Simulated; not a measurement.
# Where Si_O puts its levels in the gap of HfO2 (P2_1/c)

Charge states of Si_O in HfO2 (P2_1/c), set against the band edges. Model: a cell of 96 host atoms with 1 O taken out and 1 Si put in.

Calculated with an electronic-structure code; place-levels on r2SCAN runs: charge-transition levels and formation energies with image-charge correction and potential alignment at the atomic sites; PAW set soft_1.

## 1. Set-up

The cell holds 96 atoms: 32 Hf, 63 O and 1 Si. Its edges and angles: a = 10.229 Å, b = 10.363 Å, c = 10.593 Å, α = 90.0°, β = 99.5°, γ = 90.0°. It derives from HfO2 (space group P2_1/c). Nearest the centre at fractional (0.535, 0.583, 0.422): Si84 at 0.00 Å, Hf73 at 2.04 Å, Hf2 at 2.05 Å, Hf88 at 2.14 Å, O91 at 2.53 Å, O22 at 2.57 Å, O81 at 2.79 Å, O93 at 2.79 Å.

Screening for the image-charge correction: ε∞ = principal values (4.68, 5.06, 5.10), ε0 = principal values (15.30, 19.46, 21.76), computed on the host (DFPT, PBEsol, on the r2SCAN cell), and a cell off the functional's own equilibrium shifts the ionic part.

The cell's shortest repeat is 10.2 Å.

## 2. What was run first

A transition level is the Fermi level at which two charge states cost the same, so each charge needs its own total energy, at its own relaxed structure.

Each atom starts 0.05 Å or so off its site in a random direction. Forces are taken at one point at (¼, ¼, ¼). The cell holds 2 electrons more than the neutral one, with a uniform background that keeps it neutral on the whole.

The sampling was tested on the host first: at the k-points planned (1x1x1 shifted 0.25 0.25 0.25) its energy lies 0.000 eV an atom from the dense-mesh value, under the bound of 0.02 eV set for this test; that bounds the host's error, not the defect's.

One of the inputs; charge, spin and start change from state to state.

The input, qm2.relax/input.yaml:

```yaml
crystal:
  lattice:
    - [10.22945049, 0.0, 0.00878192]
    - [0.0, 10.36262867, 0.0]
    - [-1.7504376, 0.0, 10.44767514]
  atoms:
    - { symbol: Hf, position: [0.13808867, 0.22908642, 0.35413071] }
    - { symbol: Hf, position: [0.36191133, 0.47908642, 0.39586929] }
[... 8 atom lines left out ...]
    - { symbol: O, position: [0.46502867, 0.33326232, 0.32786839] }
[... 10 atom lines left out ...]
    - { symbol: O, position: [0.46502867, 0.41673768, 0.57786839] }
[... 4 atom lines left out ...]
    - { symbol: Hf, position: [0.36191133, 0.77091358, 0.14586929] }
[... 2 atom lines left out ...]
    - { symbol: O, position: [0.27600151, 0.62118579, 0.26078904] }
[... 4 atom lines left out ...]
    - { symbol: O, position: [0.46502867, 0.83326232, 0.32786839] }
[... 3 atom lines left out ...]
    - { symbol: Hf, position: [0.36191133, 0.77091358, 0.64586929] }
[... 3 atom lines left out ...]
    - { symbol: O, position: [0.27600151, 0.62881421, 0.51078904] }
[... 6 atom lines left out ...]
    - { symbol: Hf, position: [0.86191133, 0.47908642, 0.39586929] }
[... 2 atom lines left out ...]
    - { symbol: O, position: [0.72399849, 0.37118579, 0.48921096] }
[... 2 atom lines left out ...]
    - { symbol: O, position: [0.72399849, 0.37881421, 0.23921096] }
[... 16 atom lines left out ...]
    - { symbol: Hf, position: [0.63808867, 0.72908642, 0.35413071] }
[... 2 atom lines left out ...]
    - { symbol: Hf, position: [0.63808867, 0.52091358, 0.10413071] }
    - { symbol: O, position: [0.72399849, 0.87118579, 0.48921096] }
    - { symbol: O, position: [0.77600151, 0.62118579, 0.26078904] }
[... 2 atom lines left out ...]
    - { symbol: O, position: [0.53497133, 0.66673768, 0.17213161] }
[... 2 atom lines left out ...]
    - { symbol: Si, position: [0.53497133, 0.58326232, 0.42213161] }
[... 3 atom lines left out ...]
    - { symbol: Hf, position: [0.63808867, 0.52091358, 0.60413071] }
[... 2 atom lines left out ...]
    - { symbol: O, position: [0.77600151, 0.62881421, 0.51078904] }
[... 1 atom line left out ...]
    - { symbol: O, position: [0.53497133, 0.66673768, 0.67213161] }
[... 2 atom lines left out ...]
    - { symbol: O, position: [0.53497133, 0.58326232, 0.92213161] }
  host:
    repeats: [2, 2, 2]
    atoms:
      - { symbol: Hf, position: [0.27617734, 0.45817284, 0.70826142] }
      - { symbol: Hf, position: [0.72382266, 0.95817284, 0.79173858] }
      # ... 10 more atoms of the perfect host
total_charge: -2
basis:
  ecutwfc: 500
  xc_grid: 2
hamiltonian:
  xc: r2scan
  pseudopotentials: { kind: paw, paw: { folder: soft_1 } }
kpoints:
  mp_grid: { grid: [1, 1, 1], shift: [0.25, 0.25, 0.25] }
scf:
  occupations: { method: fixed }
  max_iter: 100
output:
  forces: true
  charged_corrections:
    epsilon: [[5.04, 0.0, 0.14], [0.0, 5.06, 0.0], [0.14, 0.0, 4.74]]
    static_epsilon: [[21.35, 0.0, 1.58], [0.0, 19.46, 0.0], [1.58, 0.0, 15.71]]
    defect_position: [0.534971, 0.583262, 0.422132]
relax:
  f_tol: 0.02
  max_steps: 80
  random_displacement: { amplitude: 0.05, seed: 5695 }
checkpoint:
  write: "../qm2.relax.run"
  compress: false
  write_wavefunctions: true
  write_every: 100000
```

Run with:

```sh
$ dft run input.yaml --threads 32 --pin off --max-ram 56524MiB --backend cuda --events-out ev --progress --plain --runs-dir out --max-vram 78GiB
```

The relaxed structure is kept and the sampling changed to a 2×2×2 shifted mesh.

The run of this state that the levels use, under r2SCAN:

The input, qm2.point/input.yaml:

```yaml
crystal:
  checkpoint: "../qm2.relax.run"
  host: checkpoint
total_charge: -2
basis:
  ecutwfc: 500
  xc_grid: 2
hamiltonian:
  xc: r2scan
  pseudopotentials: { kind: paw, paw: { folder: soft_1 } }
kpoints:
  mp_grid: { grid: [2, 2, 2], shift: [0.5, 0.5, 0.5] }
scf:
  occupations: { method: fermi_dirac, width: 0.01 }
  max_iter: 100
output:
  forces: true
  eigenvalues: true
  charged_corrections:
    epsilon: [[5.04, 0.0, 0.14], [0.0, 5.06, 0.0], [0.14, 0.0, 4.74]]
    static_epsilon: [[21.35, 0.0, 1.58], [0.0, 19.46, 0.0], [1.58, 0.0, 15.71]]
    defect_position: [0.534971, 0.583262, 0.422132]
  eigenstates: { localisation: true }
  populations: true
checkpoint:
  read: "../qm2.relax.run"
  write: "../qm2.point.run"
  compress: false
  write_wavefunctions: false
  write_every: 100000
```

Relaxations under r2SCAN at one point at (¼, ¼, ¼); times on 1 × NVIDIA GB200 with 32 threads of Arm Neoverse V2, shared host:

| charge | moment (μB) | occupations | outcome | steps | largest displacement against the far atoms (Å) | time |
| --- | --- | --- | --- | --- | --- | --- |
| −2 | 0 | fixed | converged | 15 | 1.07 | 18 s |
| −1 | 1 | fixed | converged | 11 | 1.03 | 22 s |
| 0 | 0 | fixed | converged | 20 | 1.24 | 27 s |
| 0 | 2 | fixed | converged | 15 | 1.12 | 31 s |

Single points under r2SCAN at a 2×2×2 shifted mesh; times on 1 × NVIDIA GB200 with 32 threads of Arm Neoverse V2, shared host:

| charge | moment (μB) | occupations | outcome | time |
| --- | --- | --- | --- | --- |
| −2 | 0 | fermi-dirac | converged | 6.1 s |
| −1 | 1 | fermi-dirac | converged | 15 s |
| 0 | 0 | fermi-dirac | converged | 6.6 s |
| 0 | 2 | fermi-dirac | converged | 17 s |

Distances (Å) from Si84 to the nearest atoms after relaxation with r2SCAN:

| charge | moment (μB) | 1. | 2. | 3. | 4. | 5. | 6. |
| --- | --- | --- | --- | --- | --- | --- | --- |
| −2 | 0 | Hf 2.42 | Hf 2.46 | Hf 2.63 | O 2.73 | Hf 2.75 | O 2.75 |
| −1 | 1 | Hf 2.43 | Hf 2.47 | O 2.53 | Hf 2.72 | Hf 2.74 | O 2.76 |
| 0 | 0 | O 1.77 | Hf 2.46 | Hf 2.56 | O 2.63 | O 2.67 | Hf 2.77 |
| 0 | 2 | O 2.08 | Hf 2.46 | Hf 2.56 | O 2.66 | O 2.75 | Hf 2.76 |

## 3. Placing the levels, r2SCAN

A charged cell interacts with its images and the background, and its potential has another zero than the host's. place-levels removes the first by a point-charge model, screened by the static dielectric constant since the ions have relaxed around the charge, and the second by comparing potentials at atoms far from the defect.

The host is a run of the defect-free crystal in the same cutoffs, grids and k-points, so that basis and sampling errors cancel in part in the differences. Its band edges come from a run of the primitive cell that searches the zone for them. The host is run in a cell of 24 atoms on a matching mesh. Chemical potentials are energies per atom of O (O2 molecule) and Si (diamond), run with the same functional and cutoff.

The input, levels.point.yaml:

```yaml
host:
  run: host.point.run
  levels_from: { run: edges.point.run }
states: [qm2.point.run, qm1_M1.point.run, q0.point.run, q0_M2.point.run]
geometry_from:
  qm2.point.run: qm2.relax.run
  qm1_M1.point.run: qm1_M1.relax.run
  q0.point.run: q0.relax.run
  q0_M2.point.run: q0_M2.relax.run
  host.point.run: host.relax.run
chemical_potentials:
  O:
    energy: -565.989614
    dataset: <sha256 of the dataset>
  Si:
    energy: -639.06578
    dataset: <sha256 of the dataset>
epsilon:
  - [5.04, 0.0, 0.14]
  - [0.0, 5.06, 0.0]
  - [0.14, 0.0, 4.74]
static_epsilon:
  - [21.35, 0.0, 1.58]
  - [0.0, 19.46, 0.0]
  - [1.58, 0.0, 15.71]
vertical:
  - { from: qm2.point.run, to: qm2.point_neutral.run }
  - { from: qm1_M1.point.run, to: qm1_M1.point_neutral.run }
```

Run with:

```sh
$ dft place-levels levels.point.yaml -- --threads 32 --pin off --max-ram 56524MiB --backend cuda --max-vram 78GiB
```

Numbers of over 12 decimals in the logs are rounded to 6 here.

What it wrote:

```text
[... repeated set-up lines and file paths are left out, and long positions are rounded to six places ...]
(0/-1) 4.023 eV above the valence edge, 0.573 eV under the conduction edge; not on the lower envelope
(-1/-2) 3.774 eV above the valence edge, 0.821 eV under the conduction edge; not on the lower envelope
(0/-2) 3.898 eV above the valence edge, 0.697 eV under the conduction edge: charges between them are lowest nowhere
formation energy of charge 0: +10.558 eV with the Fermi level at the valence edge
formation energy of charge -1: +14.581 eV with the Fermi level at the valence edge
formation energy of charge -2: +18.355 eV with the Fermi level at the valence edge
vertical -2 to 0: no energy, since no alignment is typed
  the change from vertical[0].from (qm2.point.run) to vertical[0].to (qm2.point_neutral.run): by its potential at epsilon [[5.04, 0, 0.14], [0, 5.06, 0], [0.14, 0, 4.74]] it stands at 0.584 0.511 0.372, with an rms radius of about 2.2 Å (1.2 1.4 1.1 Å across [...]
vertical -1 to 0: no energy, since no alignment is typed
  the change from vertical[1].from (qm1_M1.point.run) to vertical[1].to (qm1_M1.point_neutral.run): by its potential at epsilon [[5.04, 0, 0.14], [0, 5.06, 0], [0.14, 0, 4.74]] it stands at 0.577 0.537 0.363, with an rms radius of about 2.1 Å (1.0 1.5 1.0 Å [...]
  edges by r2scan of host.levels_from (edges.point.run), its mesh sampled to repeats of 30.69 Å (the valence edge +0.092 eV and the conduction edge -0.106 eV from those of the host's own run), gap 4.596 eV; the host is sampled to repeats of 26.92 Å
  the defect's cells are sampled to repeats of 26.92 Å, like sampling
  charge 0: +0.000 eV for its dipole among its images, +0.000 omitted
  charge -1: -540114.9803 eV with its correction of -0.026 eV, at epsilon [[21.35, 0, 1.58], [0, 19.46, 0], [1.58, 0, 15.71]], aligned at sites: +0.1316 eV, mean over 49 atomic sites at or beyond 5.11 Å from the defect at [0.5350, 0.5833, 0.4221], with [...]
  charge -2: -540098.6123 eV with its correction of +0.096 eV, at epsilon [[21.35, 0, 1.58], [0, 19.46, 0], [1.58, 0, 15.71]], aligned at sites: +0.1623 eV, mean over 49 atomic sites at or beyond 5.11 Å from the defect at [0.5350, 0.5833, 0.4221], with [...]
  charge 0: states[3] (q0_M2.point.run) stands 0.682 eV higher, with a moment of 2.00 μB against 0.00
  of states[2] (q0.point.run): its alignment with the host at atomic sites is doubtful: the mean over the far sites moves by +0.0659 eV from their farther parts to their nearer, more than 0.05 eV. [...]
  of states[1] (qm1_M1.point.run): its alignment with the host at atomic sites is doubtful: the mean over the far sites moves by +0.0645 eV from their farther parts to their nearer, more than 0.05 eV. [...]
  of states[0] (qm2.point.run): it parts from the run that its charge is read beside by 2 carriers, of which the mean alone is read, by its potential at epsilon [[5.04, 0, 0.14], [0, 5.06, 0], [0.14, 0, 4.74]], taken for that of held ions (one typed too small [...]
```

Wall time 0.42 s (32 threads of Arm Neoverse V2, shared host).

Levels between the charges placed, in eV above the valence top:

|  | gap (eV) | (0/−1) | (−1/−2) |
| --- | --- | --- | --- |
| r2SCAN | 4.60 | 4.02 | 3.77 |

Corrections by state:

| charge | moment (μB) | image terms and alignment (eV) | band filling (eV) | ε used | over the lowest of its charge, as the program ranks them, band filling apart (eV) |
| --- | --- | --- | --- | --- | --- |
| 0 | 0.0 | 0.000 | - | - | 0.000 |
| −1 | 1.0 | -0.026 | - | principal values (15.30, 19.46, 21.76) | 0.000 |
| −2 | 0.0 | 0.096 | - | principal values (15.30, 19.46, 21.76) | 0.000 |
| 0 | 2.0 | 0.000 | - | - | 0.682 |

The charged structures listed were also run neutral, and place-levels reads from each pair, by the potential or the spins, how wide the charge is by which they differ; that can be the carrier of either run.

| charge | rms radius (Å) | spread where it is widest against the cell (Å) | wide from (Å) | reading |
| --- | --- | --- | --- | --- |
| −1 | 2.1 | 1.50 | 1.79 | narrow |
| −2 | 2.2 | 1.44 | 1.79 | narrow |

The neutral runs of these pairs need not share the spin of the lowest neutral state, and very wide values only mean spread over the cell.

From the program's caveats on the states, each cut to its opening words:

- charge 0: its alignment with the host at atomic sites is doubtful: the mean over the far sites moves by +0.0659 eV from their farther parts to their nearer, more than [...]
- charge −1 (1 μB): its alignment with the host at atomic sites is doubtful: the mean over the far sites moves by +0.0645 eV from their farther parts to their nearer, more than [...]
- charge −1 (1 μB): the far atoms show a dipole or second moment of the defect's charge, for which the correction takes or leaves out 0.098 eV: further moments aren't read, and [...]
- charge −1 (1 μB), 0 (2 μB): flagged: stability check not made
- charge −2: it parts from the run that its charge is read beside by 2 carriers, of which the mean alone is read, by its potential at epsilon [[5.04, 0, 0.14], [0, 5.06, [...]
- charge −2: its alignment with the host at atomic sites is doubtful: the mean over the far sites moves by +0.0744 eV from their farther parts to their nearer, more than [...]
- charge −2: the far atoms show a dipole or second moment of the defect's charge, for which the correction takes or leaves out 0.287 eV: further moments aren't read, and [...]
- charge 0 (2 μB): its alignment with the host at atomic sites is doubtful: the mean over the far sites moves by +0.0622 eV from their farther parts to their nearer, more than [...]
- charge 0 (2 μB): the far atoms show a dipole or second moment of the defect's charge, for which the correction takes or leaves out 0.064 eV: further moments aren't read, and [...]

The host's formation energy from the elements is -3.796 eV per atom; it sets how far the chemical potentials can move.

Limit set by the element alone; other compounds of these elements are not counted. Chemical potentials from the elements' reference states: Hf 0.00 eV, O -5.69 eV, Si 0.00 eV. Formation energy by charge state (Hf-rich; gap 4.60 eV):

| charge | at valence top (eV) | at conduction bottom (eV) | correction included (eV) |
| --- | --- | --- | --- |
| 0 | 4.86 | 4.86 | 0.00 |
| −1 | 8.89 | 4.29 | -0.03 |
| −2 | 12.66 | 3.47 | 0.10 |

Fermi level (eV), lowest formation energy (eV) and a bar from the least value:
```
     0.00       4.86 ##############################
     0.42       4.86 ##############################
     0.83       4.86 ##############################
     1.25       4.86 ##############################
     1.67       4.86 ##############################
     2.09       4.86 ##############################
     2.51       4.86 ##############################
     2.93       4.86 ##############################
     3.34       4.86 ##############################
     3.76       4.86 ##############################
     4.18       4.30 ##################
     4.60       3.47
```

Limit set by the element alone; other compounds of these elements are not counted. Chemical potentials from the elements' reference states: O 0.00 eV, Hf -11.39 eV, Si 0.00 eV. Formation energy by charge state (O-rich; gap 4.60 eV):

| charge | at valence top (eV) | at conduction bottom (eV) | correction included (eV) |
| --- | --- | --- | --- |
| 0 | 10.56 | 10.56 | 0.00 |
| −1 | 14.58 | 9.99 | -0.03 |
| −2 | 18.36 | 9.16 | 0.10 |

Fermi level (eV), lowest formation energy (eV) and a bar from the least value:
```
     0.00      10.56 ##############################
     0.42      10.56 ##############################
     0.83      10.56 ##############################
     1.25      10.56 ##############################
     1.67      10.56 ##############################
     2.09      10.56 ##############################
     2.51      10.56 ##############################
     2.93      10.56 ##############################
     3.34      10.56 ##############################
     3.76      10.56 ##############################
     4.18      10.00 ##################
     4.60       9.16
```

## 4. The same at the relaxations' own k-points

The relaxations' own energies give the levels at their sampling, for comparison.

The input, levels.relax_mesh.yaml:

```yaml
host:
  run: host.relax.run
  levels_from: { run: edges.relax.run }
states: [qm2.relax.run, qm1_M1.relax.run, q0.relax.run, q0_M2.relax.run]
chemical_potentials:
  O:
    energy: -565.989614
    dataset: <sha256 of the dataset>
  Si:
    energy: -639.06578
    dataset: <sha256 of the dataset>
```

Run with:

```sh
$ dft place-levels levels.relax_mesh.yaml -- --threads 32 --pin off --max-ram 56524MiB --backend cuda --max-vram 78GiB
```

What it wrote:

```text
[...]
formation energy of charge 0: +10.559 eV with the Fermi level at the valence edge
formation energy of charge -1: +14.578 eV with the Fermi level at the valence edge
formation energy of charge -2: +18.351 eV with the Fermi level at the valence edge
  edges by r2scan of host.levels_from (edges.relax.run), its mesh sampled to repeats of 30.69 Å (the valence edge +0.096 eV and the conduction edge -0.182 eV from those of the host's own run), gap 4.596 eV; the host is sampled to repeats of 14.56 Å
[... the lines on each state left out ...]
```

Elapsed: 0.16 s, on 32 threads.

Levels between neighbouring charges, in eV above the valence top:

|  | gap (eV) | (0/−1) | (−1/−2) |
| --- | --- | --- | --- |
| one point at (¼, ¼, ¼) | 4.60 | 4.02 | 3.77 |
| a 2×2×2 shifted mesh | 4.60 | 4.02 | 3.77 |

Going from one point at (¼, ¼, ¼) to a 2×2×2 shifted mesh moves the levels that carry no band-filling term by up to 0.00 eV and formation energies against the elements by up to 0.00 eV.

## 5. Results

```
gap of the host                                                          : 4.60 eV (r2SCAN)
level (0/minus 1)                                                        : 4.02 eV above the valence top, not a change between lowest states
level (minus 1/minus 2)                                                  : 3.77 eV above the valence top, not a change between lowest states
level (0/minus 2)                                                        : 3.90 eV above the valence top
lowest of the charges placed, just above the valence top (0.02 eV)       : 0
lowest of the charges placed, just below the conduction bottom (0.02 eV) : −2
lowest formation energy at mid-gap of the charges run, Hf-rich           : 4.86 eV
lowest formation energy at mid-gap of the charges run, O-rich            : 10.56 eV
```

**Reading.** Of the charges placed (−2, −1 and 0), the lowest changes at 3.90 eV (0/−2) above the valence top, in a gap of 4.60 eV. (0/−2) passes over charge −1, which lies 0.12 eV above the two there; a lower structure or spin state of it, if missed, would change that. Charges above 0 and below −2 were not placed, so these runs say nothing of levels that involve them. States placed: 0 at 0 μB and 2 μB; −1 at 1 μB; −2 at 0 μB. Other spin states or structures, where not listed, weren't placed. At charge −2, −1 and 0 the atom put in ends up to 1.2 Å from its starting place, so the name tells the start alone and the levels can join different sites. Si is taken at its element; compounds, which aren't counted here, bound the chemical potentials and would shift these formation energies. Going from one point at (¼, ¼, ¼) to a 2×2×2 shifted mesh moves the levels that carry no band-filling term by up to 0.00 eV and formation energies against the elements by up to 0.00 eV. The program doubts the alignment of potentials for at least one state, a sign that the cell is small. Limits: r2SCAN makes the gap too small and tends to spread out bound carriers; where a gas molecule sets a chemical potential or the host's formation energy, its binding is uncorrected; spin–orbit coupling, which can matter with heavy atoms, is left out.

[Logs are printed without paths, hosts, clocks, repeated set-up lines and the standing remarks that a program may print on its own settings, such as how far it seeks lower states.]

[Hosts, paths, dates, database ids (printed as entryN), source tags and the programs' standing remarks are cut or masked in the printed files.]

[Where a table of states has a column of steps, it counts the stored structures, which are thinned; the runs took as many ionic steps or more.]

[A defect's name tells the site on which it was built; relaxed atoms can leave that site.]

[For some hosts the program warned that the k-mesh of the response run may be too coarse for force constants and the static dielectric constant; such warnings are not shown here.]
